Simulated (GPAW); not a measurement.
# TaN: plasmons and their dispersion

Aim: the loss function of TaN against energy and momentum transfer, as electron energy-loss or inelastic X-ray scattering sees it.

Program: GPAW 26.7.0. Level of theory: DFT, LDA, plane-wave PAW (GPAW data sets), scalar-relativistic, RPA, finite momentum transfer. Results are calculated unless marked as measured.

**1. Starting point**

It takes space group Fm-3m (No. 225, cubic). The conventional cell has a = 4.358 Å, b = 4.358 Å, c = 4.358 Å, α = 90.00°, β = 90.00°, γ = 90.00°. Ta has 6 N at 2.18 Å nearest. N has 6 Ta at 2.18 Å nearest. Farther neighbours and most contacts between anions are not listed.

Structure file:

```cif
data_structure
_symmetry_space_group_name_H-M 'Fm-3m'
_symmetry_Int_Tables_number 225
_cell_length_a 4.3580
_cell_length_b 4.3580
_cell_length_c 4.3580
_cell_angle_alpha 90.000
_cell_angle_beta 90.000
_cell_angle_gamma 90.000
_cell_volume 82.77
loop_
_atom_site_label
_atom_site_type_symbol
_atom_site_symmetry_multiplicity
_atom_site_Wyckoff_symbol
_atom_site_fract_x
_atom_site_fract_y
_atom_site_fract_z
_atom_site_occupancy
Ta1 Ta 4 b 0.50000 0.00000 0.00000 1
N1 N 4 a 0.00000 0.00000 0.00000 1
```

**2. Ground state**

First the ground state: is it a metal or has it a gap?

This step: DFT, LDA, plane-wave PAW (GPAW data sets), scalar-relativistic, ground state (GPAW 26.7.0).

gs.py

```python
from ase import Atoms
from ase.dft.bandgap import bandgap
from gpaw import GPAW, PW, FermiDirac

atoms = Atoms(['Ta', 'N'],
              cell=[[0.000000000000, 2.179000000000, 2.179000000000],
                    [2.179000000000, 0.000000000000, 2.179000000000],
                    [2.179000000000, 2.179000000000, 0.000000000000]],
              scaled_positions=[[0.500000000000, 0.500000000000, 0.500000000000],
                                [0.000000000000, 0.000000000000, 0.000000000000]],
              pbc=[True, True, True])
atoms.calc = GPAW(mode=PW(500), xc='LDA', kpts={'size': (9, 9, 9), 'gamma': True},
                  occupations=FermiDirac(0.05), maxiter=150, txt='gs.txt')
print('energy (eV)', atoms.get_potential_energy())
print('Fermi level (eV)', atoms.calc.get_fermi_level())
print('valence electrons', atoms.calc.get_number_of_electrons())
print('gap (eV)', bandgap(atoms.calc, output=None)[0])
print('direct gap (eV)', bandgap(atoms.calc, direct=True, output=None)[0])
atoms.calc.write('gs.gpw')
```

On the command line:

```
$ OMP_NUM_THREADS=1 python gs.py
```

Numbers of over 12 decimals in the logs are rounded to 6 here.

The log of the run:

```text
__  _  _
 | _ |_)|_||  |
 |__||  | ||/\| - 26.7.0

Versions:
  Python: 3.12.14
  ASE:    3.29.0
  Numpy:  2.5.5
  Scipy:  1.18.1
  Libxc:  7.0.0

Input parameters:
  mode=PW(ecut=500.0),
  kpts=MonkhorstPack(size=(9, 9, 9), gamma=True),
  maxiter=150,
  occupations=Occupations(name='fermi-dirac', width=0.05, fixmagmom=False),
  xc=XC(name='LDA')

Diagonalizing LCAO Hamiltonian
Converting LCAO to pw mode

[...]
| band index |      eig [eV] | occ [0-2] |
|          0 |       -53.577 |     2.000 |
|        ... |               |           |
|          3 |       -20.011 |     2.000 |
|          4 |        -3.248 |     2.000 |
[...]
|         13 |        17.533 |     0.000 |
|         14 |        40.360 |     0.000 |

No gap
No difference between direct/indirect transitions

--- standard output ---
energy (eV) -21.775251
Fermi level (eV) 15.532942
valence electrons 18.0
gap (eV) 0.0
direct gap (eV) 0.0
[key lines of the parts left out:]
Converged in 8 steps
Free energy:     -21.779216
dipole moment: (-10.829004, -10.829004, -10.829004)  # |e|*Ang
```

Wall time 4.9 s (1 thread of Arm Neoverse V2, shared host); peak memory 0.13 GiB.

Read-outs, printed or worked out from the files:

| Property | Result |
| --- | --- |
| energy | -21.78 eV |
| Fermi energy | 15.53 eV |
| electrons | 18 |

There are states at the Fermi level within the smearing, so the occupations stay smeared.

**3. Bands for the response**

The response needs many more empty bands than the density does.

This step: DFT, LDA, plane-wave PAW (GPAW data sets), scalar-relativistic, bands at fixed density (GPAW 26.7.0).

nscf.py

```python
from ase.dft.bandgap import bandgap
from gpaw import GPAW, FermiDirac

calc = GPAW('gs.gpw').fixed_density(kpts={'size': (14, 14, 14), 'gamma': True}, nbands=33, convergence={'bands': 27},
                                    occupations=FermiDirac(0.05), txt='nscf.txt')
print('gap (eV)', bandgap(calc, output=None)[0])
print('direct gap (eV)', bandgap(calc, direct=True, output=None)[0])
print('top band over the Fermi level (eV)', min(calc.get_eigenvalues(kpt=k)[26] for k in range(len(calc.get_ibz_k_points()))) - calc.get_fermi_level())
calc.write('full.gpw', mode='all')
```

On the command line:

```
$ OMP_NUM_THREADS=1 python nscf.py
```

The log of the run:

```text
Diagonalizing LCAO Hamiltonian
Converting LCAO to pw mode
convergence criteria:
- Maximum integral of absolute [eigenst]ate change: 4e-08 eV^2 / valence electron
maximum number of iterations: 150

SCF iterations
|iter     |      energy | eigst |  dens |
|iter:   1||             | +3.08 |       |
|iter:   2||             | +1.10 |       |
|iter:   3||             | -0.72 |       |
|iter:   4||             | -2.27 |       |
|iter:   5||             | -4.00 |       |
|iter:   6||             | -5.50 |       |
|iter:   7||             | -6.98 |       |
|iter:   8||             | -7.77c|       |
SCF steps: 8
  __  _  _
 | _ |_)|_||  |
 |__||  | ||/\| - 26.7.0

Versions:
  Python: 3.12.14
  ASE:    3.29.0
  Numpy:  2.5.5
  Scipy:  1.18.1
  Libxc:  7.0.0

Input parameters:
  mode=PW(ecut=500.0),
  convergence={'bands': 27},
  gpts=array([16, 16, 16]),
  kpts=MonkhorstPack(size=(14, 14, 14), gamma=True),
  maxiter=150,
  nbands=33,
  occupations=Occupations(name='fermi-dirac', width=0.05, fixmagmom=False),
  parallel={},
  xc=XC(name='LDA')

--- standard output ---
gap (eV) 0.0
direct gap (eV) 0.0
top band over the Fermi level (eV) 36.332366
```

It took 21 s on 1 thread; peak memory 0.17 GiB.

**4. Loss at finite momentum**

The inverse dielectric function at finite momentum is what electrons and inelastic X-rays measure.

This step: DFT, LDA, plane-wave PAW (GPAW data sets), scalar-relativistic, RPA, finite momentum transfer (GPAW 26.7.0).

eels.py

```python
import numpy as np
from gpaw.response.df import DielectricFunction

df = DielectricFunction('full.gpw', frequencies={'type': 'nonlinear', 'domega0': 0.03, 'omega2': 8},
                        ecut=50,
                        eta=0.15,
                        nbands=27,
                        txt='df.txt')
for i, q_c in enumerate([[0.0714285714, 0.0000000000, 0.0000000000], [0.1428571429, 0.0000000000, 0.0000000000], [0.2142857143, 0.0000000000, 0.0000000000], [0.2857142857, 0.0000000000, 0.0000000000], [0.3571428571, 0.0000000000, 0.0000000000], [0.4285714286, 0.0000000000, 0.0000000000]]):
    df.get_eels_spectrum(xc='RPA', q_c=np.array(q_c), filename=f'eels_{i}.csv')
```

On the command line:

```
$ OMP_NUM_THREADS=1 python eels.py
```

The log of the run:

```text
Using integrator: PointIntegrator
NonLinearFrequencyDescriptor(from 0.000 to 113.258 eV, 551 points)
Nonperiodic BCs:  [False False False]
Using integrator: PointIntegrator
NonLinearFrequencyDescriptor(from 0.000 to 113.258 eV, 551 points)
Nonperiodic BCs:  [False False False]
Using integrator: PointIntegrator

Calculating chi0 body with:
    Ground state adapter containing:
    Number of spins: 1
    Number of kpoints: 2744
    Number of irreducible kpoints: 104
    Number of completely occupied states: 8
    Number of partially occupied states: 13

    Linear response parametrization:
    q_c: [0.0714285714, 0.0, 0.0]
    Number of frequency points: 551
    Planewave cutoff: 50.0
    Number of bands: 27
    Number of planewaves: 15
    Broadening (eta): 0.15

Integrating chi0 body.

Symmetries of q_c:
    Direct symmetries (Uq -> q): 6
    Indirect symmetries (TUq -> q): 0
In total 6 allowed symmetries.

560 groups of equivalent kpoints. 79.591837% reduction.

Integral kind: spectral function
```

The job ended after 50 s (1 thread; peak memory 0.22 GiB).

This step gave:

| Quantity | Value |
| --- | --- |
| centre of weight of the strongest loss peak in the window | 26.23 eV |

The loss function −Im 1/ε(q,E) has structure finer than the step of the table below, so its rows give means over 2 eV, whole bins alone (the curve runs from 0 to 36 eV). Peaks (eV: height): q = 0.18 Å⁻¹ 19.8: 1.11, 25.3: 2.22, 28.0: 1.79; q = 0.36 Å⁻¹ 26.1: 2.07, 28.0: 1.65; q = 0.54 Å⁻¹ 4.7: 0.333, 26.3: 1.81, 28.5: 1.60; q = 0.71 Å⁻¹ 29.1: 1.54; q = 0.89 Å⁻¹ 20.8: 0.833, 26.1: 1.21, 29.5: 1.47.

The momentum lies along (-0.58, 0.58, 0.58); shown as far as the bands summed reach, 36 eV; sum at mesh points, not converged in k. Loss function −Im 1/ε(q,E) against energy loss; means over each step:

```csv
energy loss (eV),q = 0.18 Å⁻¹,q = 0.36 Å⁻¹,q = 0.54 Å⁻¹,q = 0.71 Å⁻¹,q = 0.89 Å⁻¹,q = 1.07 Å⁻¹
2,0.0126,0.0156,0.0214,0.0233,0.0239,0.0230
4,0.180,0.163,0.132,0.0958,0.0820,0.0701
6,0.131,0.128,0.128,0.133,0.118,0.0958
8,0.125,0.117,0.107,0.0988,0.100,0.109
10,0.144,0.146,0.148,0.141,0.125,0.119
12,0.150,0.153,0.158,0.157,0.155,0.149
14,0.254,0.272,0.294,0.297,0.319,0.312
16,0.511,0.501,0.501,0.498,0.497,0.514
18,0.701,0.671,0.623,0.584,0.524,0.471
20,0.938,0.882,0.855,0.843,0.788,0.662
22,0.840,0.929,0.903,0.840,0.714,0.606
24,1.41,1.25,1.15,0.970,0.875,0.809
26,1.89,1.78,1.54,1.28,1.08,0.942
28,1.53,1.49,1.43,1.38,1.14,0.868
30,1.11,1.13,1.18,1.31,1.27,1.14
32,0.837,0.834,0.816,0.856,0.889,0.897
34,0.499,0.513,0.549,0.614,0.668,0.702
```

**5. What came out**

- centre of weight of the strongest loss peak in the window (loss at finite momentum, q = 0.18 per Å): 26.2 eV

**Reading.** At q = 0.18 Å⁻¹ the loss function has distinct maxima near 19.8 eV, 25.2 eV, 28.0 eV and 32.0 eV. Loss at finite momentum: the centre of weight of the main loss peak, taken over the points above half height, moves from 26.2 eV at q = 0.18 Å⁻¹ to 27.0 eV at 0.54 Å⁻¹. Heights and fine structure depend on the k-mesh and the broadening typed. Spin-orbit coupling is left out although heavy atoms are present. The window ends at 36 eV, and stronger loss can lie above it. 

[Machine, clock and banner lines and Python warnings are left out of the logs.]

[Logs are printed without paths, hosts, clocks, repeated set-up lines and the standing remarks that a program may print on its own settings, such as how far it seeks lower states.]

[Hosts, paths, dates, database ids (printed as entryN), source tags and the programs' standing remarks are cut or masked in the printed files.]
